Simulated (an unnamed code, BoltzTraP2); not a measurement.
**Strain and the band edges of BaO**

Aim: how do the band edges of BaO move and split under small strains? The cell was relaxed beforehand at this level; its volume lies 8.5 % under that of the starting entry.

Calculated with the unnamed code; DFT LDA, scalar-relativistic, plane waves, PAW.

### 1. The structure

Symmetry: P6_3/mmc, No. 194, hexagonal system. Conventional cell: a = 3.703 Å, b = 3.703 Å, c = 6.472 Å, α = 90.00°, β = 90.00°, γ = 120.00°. Nearest to Ba lie 6 O at 2.68 Å. O has 6 Ba at 2.68 Å nearest. Farther neighbours and most contacts between anions are not listed.

### 2. Tight relaxation

The runs that follow take small differences, which need a base closer to rest than an ordinary relaxation gives.

input.yaml

```yaml
crystal:
  lattice:
    - [3.703490949, 2.799e-07, 0.0]
    - [-1.8517457169, 3.2073171045, 0.0]
    - [0.0, 0.0, 6.4721993917]
  atoms:
    - { symbol: Ba, position: [0.3333333333, 0.6666666667, 0.25] }
    - { symbol: Ba, position: [0.6666666667, 0.3333333333, 0.75] }
    - { symbol: O, position: [0.0, 0.0, 0.5] }
    - { symbol: O, position: [0.0, 0.0, 0.0] }
kpoints:
  mp_grid: { grid: [9, 9, 4] }
hamiltonian:
  xc: lda
scf:
  occupations: { method: fixed }
output:
  forces: true
  stress: true
  eigenvalues: true
  write_density: true
  write_potential: true
  elf: true
  volumetric_format: npy
relax:
  adjacent_minimum: "off"
  f_tol: 0.001
  max_steps: 60
  cell: { stress_tol: 0.01 }
```

Started as:

```console
dft run input.yaml --threads 2 --pin off --max-ram 5120MiB --backend cpu --events-out ev --progress --plain --runs-dir out
```

Numbers of over 12 decimals in the logs are rounded to 6 here.

The log of the run:

```text
Engine: dft, aarch64-unknown-linux-gnu
Pseudopotentials: kind: paw
Pseudopotential: Ba, paw, valence charge 10, recommended cutoff 420 eV (normal), Ba.paw
Pseudopotential: O, paw, valence charge 6, recommended cutoff 420 eV (normal), O.paw
Functional definition: SPW92
  exchange = slater_x
  correlation = pw_c
Crystal: 4 atoms, lattice volume = 76.879 Å³
Basis set: ecut = 420 eV, 1521 PW (Γ)
[...]
F+E_penalty+E_count = -12675.23962474 eV   max|allowed force component| = 2.963e-18 eV/Å   (the final SCF, on the basis selected at the relaxed cell)
  cell:  # Å, volume = 76.8656 Å³
    - [3.703211, 2.7987855681840227e-7, 0.0]
    - [-1.851606, 3.207075, 0.0]
    - [0.0, 0.0, 6.472092]
  atoms:
    - { symbol: Ba, position: [0.333333, 0.666667, 0.250000] }
    - { symbol: Ba, position: [0.666667, 0.333333, 0.750000] }
    - { symbol: O, position: [0, 0, 0.500000] }
    - { symbol: O, position: [0, 0, 0] }
[key lines of the parts left out:]
SCF converged after 6 iterations
Free energy (F): -12675.239625 eV
Fermi energy:    9.479613 eV
P = ⅓ Tr σ = -0.0009 GPa (-0.009 kbar)
```

Wall time 6.3 s (2 threads of Arm Neoverse V2, shared host); peak memory 0.35 GiB.

Little changed from the start: no atom moved by 0.005 Å and no cell edge by 0.1 %.

This step gave:

- free energy: -12675.2396 eV
- pressure: -9.43e-4 GPa
- energy per atom: -3168.8099 eV
- volume per atom: 19.22 Å³
- VBM k: 0.3333, 0.3333, -0.5
- CBM k: 0, 0.4444, 0
- gap on the ground-state mesh: 2.413 eV
- direct gap on the ground-state mesh: 2.454 eV

### 3. Effective masses

Central differences along 13 directions give the curvature at each extremum. Two step lengths are used, which the caption names.

input.yaml

```yaml
crystal:
  lattice:
    - [3.7032111223, 2.799e-07, 0.0]
    - [-1.8516058035, 3.2070747675, 0.0]
    - [0.0, 0.0, 6.4720917579]
  atoms:
    - { symbol: Ba, position: [0.3333333333, 0.6666666667, 0.25] }
    - { symbol: Ba, position: [0.6666666667, 0.3333333333, 0.75] }
    - { symbol: O, position: [0.0, 0.0, 0.5] }
    - { symbol: O, position: [0.0, 0.0, 0.0] }
kpoints:
  mp_grid: { grid: [9, 9, 4] }
hamiltonian:
  xc: lda
scf:
  occupations: { method: gaussian, width: 0.01 }
  n_extra_bands: 10
output:
  eigenvalues: true
  eigenstates:
    kpoints:
      - [0.0, -0.5, 0.0]
      - [0.004715075, -0.502357538, 0.0]
      - [0.0, -0.495916626, 0.0]
      - [0.0, -0.5, 0.008240523]
      - [0.003334062, -0.498779649, 0.0]
      - [0.003334061, -0.504554413, 0.0]
      - [0.003334061, -0.501667031, 0.00582693]
      - [0.003334061, -0.501667031, -0.00582693]
      [... 151 more points cut here ...]
checkpoint:
  read: start.run
  write: ck
  compress: false
  write_wavefunctions: false
  write_every: 100000
```

The log of the run:

```text
[...]
Crystal: 4 atoms, lattice volume = 76.866 Å³
Basis set: ecut = 420 eV, 1521 PW (Γ)
Bands: 26, of which v1, the nominal top of the filled ones, is band 16 counted from 1 (15 counted from 0)
Symmetry: 24 space group operations
[...]
k-points: 36 of 324
[...]
--- Band table (eV; the first three rows and the last of 36) ---
  k-point 0: bands = [... 12 lower, 8.3474, 8.3813, 8.3813, 9.4056, 12.8570, 13.2437, 13.6133, 14.8208, ... 6 higher]
  k-point 1: bands = [... 12 lower, 8.3346, 8.3586, 8.3586, 8.9415, 13.2951, 13.3559, 13.9507, 15.0893, ... 6 higher]
  k-point 2: bands = [... 12 lower, 8.3289, 8.3289, 8.3289, 8.3289, 13.5423, 13.5423, 15.3282, 15.3282, ... 6 higher]
  k-point 35: bands = [... 12 lower, 8.5320, 8.5320, 9.4796, 9.4796, 14.2822, 14.2822, 14.9336, 14.9336, ... 6 higher]
[key lines of the parts left out:]
SCF converged after 7 iterations
Free energy (F): -12675.239625 eV
Fermi energy:    10.686224 eV
```

Elapsed: 9 s, on 2 threads; peak memory 0.39 GiB.

Numbers from this step:

```
gap                             : 2.365 eV
least direct gap at the extrema : 2.386 eV
```

Principal masses from central differences at 0.008 and 0.03 1/Å; none where several bands meet, where no mass tensor could be fitted or where the gap at the point is too small for a parabola. Band extrema:

| band | point | k1 | k2 | k3 | valleys in the zone | degeneracy | E - E_VBM (eV) | direct gap there (eV) | m1 (m_e) | m2 (m_e) | m3 (m_e) | DOS mass of one valley (m_e) | conductivity mass (m_e) | non-parabolicity (1/eV) |
| --- | --- | --- | --- | --- | --- | --- | --- | --- | --- | --- | --- | --- | --- | --- |
| conduction | M | 0 | -0.5 | 0 | 3 | 1 | 2.365 | 2.386 | 0.414 | 0.43 | 0.905 | 0.544 | 0.513 | - |
| valence | H | 0.3333 | 0.3333 | -0.5 | 2 | 2 | 0 | 4.803 | - | - | - | - | - | - |
| valence | M | 0 | -0.5 | 0 | 3 | 1 | -0.0207 | 2.386 | 0.572 | 0.833 | 2.06 | 0.993 | 0.873 | - |

The refined gap is 2.365 eV, 48 meV under the value on the ground-state mesh, which misses an extremum. Spin–orbit coupling is left out, and with these heavy atoms it can move the edges and change the masses.

### 4. Strained cell: uniform, +0.5 %

Uniform scaling of the cell gives the volume potentials and the stiffness against it.

The cell differs from the one that the last finished run ended in (a 3.703 → 3.722 Å, b 3.703 → 3.722 Å, c 6.472 → 6.504 Å).

input.yaml

```yaml
crystal:
  lattice:
    - [3.7217271779, 2.813e-07, 0.0]
    - [-1.8608638325, 3.2231101414, 0.0]
    - [0.0, 0.0, 6.5044522167]
  atoms:
    - { symbol: Ba, position: [0.3333333333, 0.6666666667, 0.25] }
    - { symbol: Ba, position: [0.6666666667, 0.3333333333, 0.75] }
    - { symbol: O, position: [0.0, 0.0, 0.5] }
    - { symbol: O, position: [0.0, 0.0, 0.0] }
kpoints:
  mp_grid: { grid: [9, 9, 4] }
hamiltonian:
  xc: lda
scf:
  occupations: { method: gaussian, width: 0.01 }
  n_extra_bands: 8
output:
  forces: true
  stress: true
  eigenvalues: true
  eigenstates:
    kpoints:
      - [0.5, 0.5, 0.0]
      - [0.0, 0.5, 0.0]
      - [0.5, 0.0, 0.0]
      - [0.333333333, 0.333333333, 0.5]
  write_potential: true
  volumetric_format: npy
```

The log of the run:

```text
[...]
Crystal: 4 atoms, lattice volume = 78.024 Å³
Basis set: ecut = 420 eV, 1569 PW (Γ)
Bands: 24, of which v1, the nominal top of the filled ones, is band 16 counted from 1 (15 counted from 0)
Symmetry: 24 space group operations
[...]
k-points: 36 of 324
[...]
k-point 0: bands = [... 12 lower, 8.1815, 8.2244, 8.2244, 9.2175, 12.5834, 13.0359, 13.4142, 14.5988, ... 4 higher]
  k-point 1: bands = [... 12 lower, 8.1712, 8.2010, 8.2010, 8.7567, 13.0276, 13.1437, 13.7377, 14.8625, ... 4 higher]
  k-point 2: bands = [... 12 lower, 8.1693, 8.1693, 8.1693, 8.1693, 13.3144, 13.3144, 15.0588, 15.0588, ... 4 higher]
  k-point 35: bands = [... 12 lower, 8.3529, 8.3529, 9.2682, 9.2682, 14.0351, 14.0351, 14.7123, 14.7123, ... 4 higher]
[key lines of the parts left out:]
SCF converged after 7 iterations
Free energy (F): -12675.234988 eV
Fermi energy:    10.483140 eV
P = ⅓ Tr σ = -1.2255 GPa (-12.255 kbar)
```

Run time: 2.3 s. Hardware: 2 threads; peak memory 0.35 GiB.

From the run's Fermi level; bands 1 to 16 are filled. Levels at the listed points:

| k1 | k2 | k3 | band 14 (eV) | band 15 (eV) | band 16 (eV) | band 17 (eV) | band 18 (eV) | band 19 (eV) |
| --- | --- | --- | --- | --- | --- | --- | --- | --- |
| 0.5 | 0.5 | 0 | -1.835 | -1.466 | -1.231 | 1.169 | 3.655 | 3.96 |
| 0 | 0.5 | 0 | -1.835 | -1.466 | -1.231 | 1.169 | 3.655 | 3.96 |
| 0.5 | 0 | 0 | -1.835 | -1.466 | -1.231 | 1.169 | 3.655 | 3.96 |
| 0.3333 | 0.3333 | 0.5 | -2.13 | -1.215 | -1.215 | 3.552 | 3.552 | 4.229 |

The pressure is -1.23 GPa.

The run ends at a pressure of -1.23 GPa.

### 5. Strained cell: uniform, -0.5 %

The same strain reversed: the difference of the two runs gives the linear term.

The cell differs from the one that the last finished run ended in (a 3.722 → 3.685 Å, b 3.722 → 3.685 Å, c 6.504 → 6.440 Å).

input.yaml: that of step 4 with these lines changed.

```diff
@@ -2,5 +2,5 @@
   lattice:
-    - [3.7217271779, 2.813e-07, 0.0]
-    - [-1.8608638325, 3.2231101414, 0.0]
-    - [0.0, 0.0, 6.5044522167]
+    - [3.6846950667, 2.785e-07, 0.0]
+    - [-1.8423477745, 3.1910393937, 0.0]
+    - [0.0, 0.0, 6.4397312991]
   atoms:
```

The log of the run:

```text
[...]
Crystal: 4 atoms, lattice volume = 75.718 Å³
Basis set: ecut = 420 eV, 1485 PW (Γ)
Bands: 24, of which v1, the nominal top of the filled ones, is band 16 counted from 1 (15 counted from 0)
Symmetry: 24 space group operations
[...]
k-points: 36 of 324
[...]
k-point 0: bands = [... 12 lower, 8.5160, 8.5408, 8.5408, 9.5992, 13.1358, 13.4547, 13.8158, 15.0466, ... 4 higher]
  k-point 1: bands = [... 12 lower, 8.5014, 8.5188, 8.5188, 9.1303, 13.5668, 13.5716, 14.1682, 15.3200, ... 4 higher]
  k-point 2: bands = [... 12 lower, 8.4921, 8.4921, 8.4921, 8.4921, 13.7735, 13.7735, 15.6026, 15.6026, ... 4 higher]
  k-point 35: bands = [... 12 lower, 8.7156, 8.7156, 9.6958, 9.6958, 14.5347, 14.5347, 15.1583, 15.1583, ... 4 higher]
[key lines of the parts left out:]
SCF converged after 7 iterations
Free energy (F): -12675.234951 eV
Fermi energy:    10.893612 eV
P = ⅓ Tr σ = 1.3131 GPa (13.131 kbar)
```

The job ended after 2.2 s (2 threads; peak memory 0.35 GiB; 4.2 s of CPU time).

From the run's Fermi level; bands 1 to 16 are filled. Levels at the listed points:

| k1 | k2 | k3 | band 14 (eV) | band 15 (eV) | band 16 (eV) | band 17 (eV) | band 18 (eV) | band 19 (eV) |
| --- | --- | --- | --- | --- | --- | --- | --- | --- |
| 0.5 | 0.5 | 0 | -1.84 | -1.477 | -1.223 | 1.148 | 3.697 | 4.065 |
| 0 | 0.5 | 0 | -1.84 | -1.477 | -1.223 | 1.148 | 3.697 | 4.065 |
| 0.5 | 0 | 0 | -1.84 | -1.477 | -1.223 | 1.148 | 3.697 | 4.065 |
| 0.3333 | 0.3333 | 0.5 | -2.178 | -1.198 | -1.198 | 3.641 | 3.641 | 4.265 |

The pressure is 1.31 GPa.

The run ends at a pressure of 1.31 GPa.

### 6. Strained cell: along x, +0.5 %

A stretch along x gives the potentials and stresses for that axis.

The cell differs from the one that the last finished run ended in (a 3.685 → 3.722 Å, b 3.685 → 3.708 Å, c 6.440 → 6.472 Å).

input.yaml: that of step 5 with these lines changed.

```diff
@@ -2,5 +2,5 @@
   lattice:
-    - [3.6846950667, 2.785e-07, 0.0]
-    - [-1.8423477745, 3.1910393937, 0.0]
-    - [0.0, 0.0, 6.4397312991]
+    - [3.7217271779, 2.799e-07, 0.0]
+    - [-1.8608638325, 3.2070747675, 0.0]
+    - [0.0, 0.0, 6.4720917579]
   atoms:
@@ -29 +29,5 @@
   volumetric_format: npy
+relax:
+  adjacent_minimum: "off"
+  f_tol: 0.002
+  max_steps: 30
```

The log of the run:

```text
[...]
--- Relaxed structure (2 steps of the walk, 2 accepted, 0 SCFs on fresh bases) ---
  F+E_penalty+E_count = -12675.23883485 eV   max|allowed force component| = 4.329e-4 eV/Å
  atoms:
    - { symbol: Ba, position: [0.333333, 0.666667, 0.250000] }
    - { symbol: Ba, position: [0.666667, 0.3333333333, 0.750000] }
    - { symbol: O, position: [0.0, 0.0, 0.500000] }
    - { symbol: O, position: [0.0, 0.0, 0.0] }
[key lines of the parts left out:]
SCF converged after 6 iterations
Free energy (F): -12675.238835 eV
Fermi energy:    10.619919 eV
P = ⅓ Tr σ = -0.4020 GPa (-4.020 kbar)
```

It took 7.4 s on 2 threads; peak memory 0.4 GiB.

No atom moved by 0.005 Å in the relaxation.

From the run's Fermi level; bands 1 to 16 are filled. Levels at the listed points:

| k1 | k2 | k3 | band 14 (eV) | band 15 (eV) | band 16 (eV) | band 17 (eV) | band 18 (eV) | band 19 (eV) |
| --- | --- | --- | --- | --- | --- | --- | --- | --- |
| 0.5 | 0.5 | 0 | -1.837 | -1.47 | -1.225 | 1.162 | 3.677 | 3.993 |
| 0 | 0.5 | 0 | -1.832 | -1.474 | -1.23 | 1.166 | 3.664 | 4 |
| 0.5 | 0 | 0 | -1.837 | -1.47 | -1.225 | 1.162 | 3.677 | 3.993 |
| 0.3333 | 0.3333 | 0.5 | -2.145 | -1.209 | -1.209 | 3.575 | 3.575 | 4.23 |

### 7. Strained cell: along x, -0.5 %

The opposite sign, so that central differences cancel the even orders.

The cell differs from the one that the last finished run ended in (a 3.722 → 3.685 Å, b 3.708 → 3.699 Å, γ 120.1 → 119.9°).

input.yaml: that of step 6 with these lines changed.

```diff
@@ -2,4 +2,4 @@
   lattice:
-    - [3.7217271779, 2.799e-07, 0.0]
-    - [-1.8608638325, 3.2070747675, 0.0]
+    - [3.6846950667, 2.799e-07, 0.0]
+    - [-1.8423477745, 3.2070747675, 0.0]
     - [0.0, 0.0, 6.4720917579]
```

The log of the run:

```text
[...]
Crystal: 4 atoms, lattice volume = 76.481 Å³
Basis set: ecut = 420 eV, 1497 PW (Γ)
Bands: 24, of which v1, the nominal top of the filled ones, is band 16 counted from 1 (15 counted from 0)
Symmetry: 8 space group operations
[...]
k-points: 75 of 324
[...]
--- Relaxed structure (1 steps of the walk, 1 accepted, 0 SCFs on fresh bases) ---
  F+E_penalty+E_count = -12675.23886049 eV   max|allowed force component| = 1.237e-3 eV/Å
  atoms:
    - { symbol: Ba, position: [0.33333333335, 0.6666666667, 0.250000] }
    - { symbol: Ba, position: [0.666667, 0.3333333333, 0.75] }
    - { symbol: O, position: [0.0, 0.0, 0.500000] }
    - { symbol: O, position: [0.0, 0.0, 0.0] }
[key lines of the parts left out:]
SCF converged after 7 iterations
Free energy (F): -12675.238860 eV
Fermi energy:    10.750293 eV
P = ⅓ Tr σ = 0.4105 GPa (4.105 kbar)
```

Elapsed: 4.4 s, on 2 threads; peak memory 0.4 GiB.

Hardly anything moved in the relaxation; the energy changed by under 0.2 meV an atom.

From the run's Fermi level; bands 1 to 16 are filled. Levels at the listed points:

| k1 | k2 | k3 | band 14 (eV) | band 15 (eV) | band 16 (eV) | band 17 (eV) | band 18 (eV) | band 19 (eV) |
| --- | --- | --- | --- | --- | --- | --- | --- | --- |
| 0.5 | 0.5 | 0 | -1.835 | -1.47 | -1.228 | 1.158 | 3.678 | 4.034 |
| 0 | 0.5 | 0 | -1.84 | -1.467 | -1.221 | 1.154 | 3.692 | 4.026 |
| 0.5 | 0 | 0 | -1.835 | -1.47 | -1.228 | 1.158 | 3.678 | 4.034 |
| 0.3333 | 0.3333 | 0.5 | -2.161 | -1.202 | -1.202 | 3.62 | 3.62 | 4.268 |

### 8. Strained cell: along z, +0.5 %

A stretch along z gives the potentials and stresses for that axis.

The cell differs from the one that the last finished run ended in (a 3.685 → 3.703 Å, c 6.472 → 6.504 Å; other edges change by under 0.2 %).

input.yaml: that of step 7 with these lines changed.

```diff
@@ -2,5 +2,5 @@
   lattice:
-    - [3.6846950667, 2.799e-07, 0.0]
-    - [-1.8423477745, 3.2070747675, 0.0]
-    - [0.0, 0.0, 6.4720917579]
+    - [3.7032111223, 2.799e-07, 0.0]
+    - [-1.8516058035, 3.2070747675, 0.0]
+    - [0.0, 0.0, 6.5044522167]
   atoms:
@@ -29,5 +29 @@
   volumetric_format: npy
-relax:
-  adjacent_minimum: "off"
-  f_tol: 0.002
-  max_steps: 30
```

The log of the run:

```text
[...]
Crystal: 4 atoms, lattice volume = 77.250 Å³
Basis set: ecut = 420 eV, 1533 PW (Γ)
Bands: 24, of which v1, the nominal top of the filled ones, is band 16 counted from 1 (15 counted from 0)
Symmetry: 24 space group operations
[...]
k-points: 36 of 324
[...]
k-point 0: bands = [... 12 lower, 8.3026, 8.3371, 8.3371, 9.3316, 12.7707, 13.1771, 13.5124, 14.7441, ... 4 higher]
  k-point 1: bands = [... 12 lower, 8.2908, 8.3153, 8.3153, 8.8721, 13.1970, 13.2831, 13.8597, 15.0083, ... 4 higher]
  k-point 2: bands = [... 12 lower, 8.2861, 8.2861, 8.2861, 8.2861, 13.4511, 13.4511, 15.2304, 15.2304, ... 4 higher]
  k-point 35: bands = [... 12 lower, 8.4652, 8.4652, 9.4034, 9.4034, 14.2084, 14.2084, 14.8788, 14.8788, ... 4 higher]
[key lines of the parts left out:]
SCF converged after 7 iterations
Free energy (F): -12675.238546 eV
Fermi energy:    10.612511 eV
P = ⅓ Tr σ = -0.4522 GPa (-4.522 kbar)
```

Elapsed: 2.4 s, on 2 threads; peak memory 0.34 GiB; 4.5 s of CPU time.

(Continued in part 2 of 2.)

[Launcher and loader lines and one remark on files are left out of these logs.]

[Logs are printed without paths, hosts, clocks, repeated set-up lines and the standing remarks that a program may print on its own settings, such as how far it seeks lower states.]

[Hosts, paths, dates, database ids (printed as entryN), source tags and the programs' standing remarks are cut or masked in the printed files.]
